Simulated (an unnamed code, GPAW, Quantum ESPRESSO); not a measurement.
# Bands by layer and vacuum level of monolayer H-TaSe2, part 9 of 9

Aim: the bands that angle-resolved photoemission would see on monolayer H-TaSe2, and the vacuum level. The plain 1×1 cell leaves out the charge-density wave that the real sheet forms. Spin–orbit coupling is left out of the bands unless a step names it.

From the literature, measured:
- Band energy, second non-dispersive CDW state, below Fermi level: 0.9 eV (ARPES; MBE monolayer on bilayer graphene; Weak non-dispersive feature seen near graphene K point, overlapping graphene pi bands; charge-density-wave phase on a substrate.). “Controlling structure and interfacial interaction of monolayer TaSe2 on bilayer graphene”, 2024, arxiv:2407.19207.
- Band energy, upper non-dispersive band, below Fermi level: 0.3 eV (ARPES; MBE-grown monolayer on bilayer graphene; 10 K; Weak non-dispersive state, seen in the graphene K-point spectrum and overlapping graphene pi bands; charge density wave phase). “Controlling structure and interfacial interaction of monolayer TaSe2 on bilayer graphene”, 2024, pmc:11018566.

unnamed code, Quantum ESPRESSO 7.5 and GPAW 26.7.0; DFT, LDA, plane-wave PAW, default files, scalar-relativistic (the session's first sound run).

So far, work function, upper face (eV): step 3 (relaxing the atoms, LDA) 5.60; step 4 (layer-resolved bands, DOS and potential, LDA) 5.60; step 6 (Quantum ESPRESSO: planar potential) 5.61; step 9 (GPAW, plane waves, LDA, GPAW) 5.61.

## Step 10: GPAW with atomic orbitals (continued)

Level of this step: DFT, LDA, PAW datasets of GPAW, numerical atomic orbitals (LCAO), scalar-relativistic (GPAW).

Peaks of A(k,E) at the labelled points: for each region the eleven nearest the zero at most, each over 6 % of that point's highest, and the highest may be left out; weight and spread sum the levels within three half widths or 0.3 eV, so near peaks share levels. Peaks of the spectral function, the first 40 of 56 rows:

```
point  weight on  E (eV)  A (1/eV)  weight near the peak  rms spread of levels (eV)
    K      total   -4.88     8.948                     4                      0.068
    K      total   -4.78     8.948                     4                      0.068
    K      total   -3.94     6.776                     2                          0
    K      total   -3.36     6.822                     2                          0
    K      total   -2.84     6.725                     2                          0
    K      total   -1.78     6.475                     2                          0
    K      total    0.72     6.357                     2                          0
    K      total    2.48     6.368                     2                          0
    K        top   -4.78     2.537                 1.102                      0.068
    K        top   -3.94     1.884                 0.555                          0
    K        top   -3.36     1.818                 0.524                          0
    K        top   -2.84     2.538                 0.768                          0
    K        top   -1.78     1.911                  0.59                          0
    K        top    0.72     0.821                 0.257                          0
    K        top     2.5     0.281                 0.084                          0
    K     middle    -4.9     0.997                 0.393                      0.065
    K     middle   -3.94     1.149                 0.337                          0
    K     middle   -3.36     2.073                  0.64                          0
    K     middle   -1.78     0.944                  0.29                          0
    K     middle    0.72     3.851                 1.216                          0
    K     middle    2.48     4.131                 1.303                          0
    Γ      total   -5.72     6.388                     2                          0
    Γ      total   -1.92     13.72                     6                      0.117
    Γ      total   -1.68      8.33                     6                      0.117
    Γ      total    -0.7     12.84                     4                          0
    Γ      total    0.68     6.433                     2                          0
    Γ        top   -5.72     1.481                 0.464                          0
    Γ        top   -1.92     2.139                 1.209                      0.124
    Γ        top   -1.68     2.316                 1.209                      0.124
    Γ        top    -0.7     2.962                 0.924                          0
    Γ        top    0.68     1.372                 0.425                          0
    Γ     middle   -5.72     2.614                 0.819                          0
    Γ     middle   -1.92     5.825                 1.947                      0.064
    Γ     middle    -0.7      2.24                 0.692                          0
    Γ     middle    0.68     1.415                  0.44                          0
    M      total   -5.86     6.433                     2                          0
    M      total   -4.58     6.511                     2                          0
    M      total   -3.72     6.529                     2                          0
    M      total   -2.54     6.527                     2                          0
    M      total    -1.6     6.571                     2                          0
```

From the Fermi level. The planar mean, electrostatic potential by z:

```
z (Å)  planar mean, electrostatic potential (eV)
    0                                       5.60
    1                                       5.60
    2                                       5.60
    3                                       5.60
    4                                       5.60
    5                                       5.59
    6                                       5.13
    7                                      -5.12
    8                                      -7.96
    9                                      -18.5
   10                                      -5.51
   11                                      -16.1
   12                                       4.15
   13                                       5.56
   14                                       5.60
   15                                       5.60
   16                                       5.60
   17                                       5.60
   18                                       5.60
```

The DOS has structure finer than the step of the table below, so its rows give means over 0.5 eV, whole bins alone (the curve runs from -15.7 to 7.75 eV). Peaks (eV: height): -12.45: 4.55, -4.85: 2.64, -3.65: 3.80, -2.85: 3.69, -1.45: 5.50, 3.35: 5.35, 5.25: 2.85.

The DOS by E, zero at the Fermi level; means over each step:

```
E (eV)  DOS (states/eV/cell)
 -15.0                     0
 -14.5                 0.153
 -14.0                 0.557
 -13.5                 0.717
 -13.0                  1.89
 -12.5                  4.00
 -12.0                 0.684
 -11.5                     0
 -11.0                     0
 -10.5                     0
 -10.0                     0
  -9.5                     0
  -9.0                     0
  -8.5                     0
  -8.0                     0
  -7.5                     0
  -7.0                     0
  -6.5                     0
  -6.0                 0.234
  -5.5                  1.40
  -5.0                  2.19
  -4.5                  1.95
  -4.0                  2.54
  -3.5                  2.19
  -3.0                  2.26
  -2.5                  2.55
  -2.0                  1.85
  -1.5                  4.25
  -1.0                  2.12
  -0.5                  1.22
   0.0                  2.21
   0.5                 0.991
   1.0                0.0438
   1.5                     0
   2.0               0.00210
   2.5                  1.00
   3.0                  2.88
   3.5                  4.37
   4.0                  2.92
   4.5                  1.58
   5.0                  1.81
   5.5                  1.93
   6.0                 0.500
   6.5                  1.36
   7.0                 0.894
   7.5                 0.952
```

## Step 11: One cell, several programs

Same cell, functional and SCF mesh; potentials, basis and cutoffs are each program's own. Levels count from each run's own zero. The LCAO run uses a double-zeta polarised basis, which isn't converged: its levels can miss those of plane waves by tenths of an eV or more, filled ones included.

```
                      quantity  unnamed    QE   GPAW  GPAW LCAO
work function, upper face (eV)    5.60   5.61   5.61       5.60
               level at K (eV)   -1.77  -1.77  -1.76      -1.77
               level at K (eV)   -1.77  -1.77  -1.76      -1.77
               level at K (eV)    0.71   0.71   0.71       0.73
               level at K (eV)    0.71   0.71   0.71       0.73
               level at Γ (eV)   -0.70  -0.70  -0.71      -0.71
               level at Γ (eV)   -0.70  -0.70  -0.71      -0.71
               level at Γ (eV)    0.57   0.57   0.57       0.67
               level at Γ (eV)    0.57   0.57   0.57       0.67
               level at M (eV)   -0.70  -0.70  -0.70      -0.71
               level at M (eV)   -0.70  -0.70  -0.70      -0.71
               level at M (eV)   -0.38  -0.38  -0.37      -0.38
               level at M (eV)   -0.38  -0.38  -0.37      -0.38
```

## Step 12: Summary of results

```
work function : 5.60 eV
```

The Fermi level of monolayer H-TaSe2 lies 5.60 eV below the vacuum. At 21.2 eV the valence spectrum has its highest listed peaks within 10.8 eV at 0.2 eV (Ta 5d), 1.4 eV (Se 4p), 2.7 eV (Se 4p), 3.7 eV (Se 4p) and 4.7 eV (Se 4p). At 1486.7 eV the valence spectrum has its highest listed peaks within 13 eV at 1.4 eV (Se 4p), 2.7 eV (Se 4p), 3.7 eV (Se 4p), 4.7 eV (Se 4p) and 12.4 eV (Se 4s). The shell named is the one with most of the intensity, cross sections included, not always the one with most states there. In the main run, from 1486.7 eV towards hard X-rays the Se 4s share grows by 18 points, as its cross section falls more slowly with photon energy than those of the shells it gains on. The plane-wave programs agree on the work function, upper face to 0.01 eV. Over the 12 levels in this table, those of QE differ from the unnamed code's by 0.003 eV on average and 0.006 eV at most, matching each to the nearest level within 0.3 eV. Over the 12 levels in this table, those of GPAW differ from the unnamed code's by 0.005 eV on average and 0.012 eV at most, matching each to the nearest level within 0.3 eV. Over the 12 levels in this table, those of GPAW LCAO differ from the unnamed code's by 0.023 eV on average and 0.099 eV at most, matching each to the nearest level within 0.3 eV. No difference from the measured values is worked out, since they weren't matched one to one with these outputs. This material forms a charge-density wave below an ordering temperature, which the 1×1 cell can't hold. Small or evenly spaced maxima in the DOS and spectra can be ripples of the k-mesh. Spin–orbit coupling is left out, which matters for the heavy atoms here.

Measured cost of this study's runs, whether or not they are used above (TaSe2, 3 atoms), on shared hosts:

| program | run | level | k-mesh | cutoff | hardware | wall time |
| --- | --- | --- | --- | --- | --- | --- |
| unnamed code | SCF, states at listed k-points, fields at the nuclei and DOS | LDA, spin-polarised | 12×12×1 | 420 eV | 8 threads of Arm Neoverse N1 | 17 s |

Each time is that of one step. Some steps read the files of earlier runs, which need not all be listed here.

[Logs are printed without paths, hosts, clocks, repeated set-up lines and the standing remarks that a program may print on its own settings, such as how far it seeks lower states.]

[Hosts, paths, dates, database ids (printed as entryN), source tags and the programs' standing remarks are cut or masked in the printed files.]

[Maps of the electrostatic potential energy from the unnamed code leave out the sawtooth potential of an applied field or a dipole correction, so their vacuum need not be flat; work functions include it.]
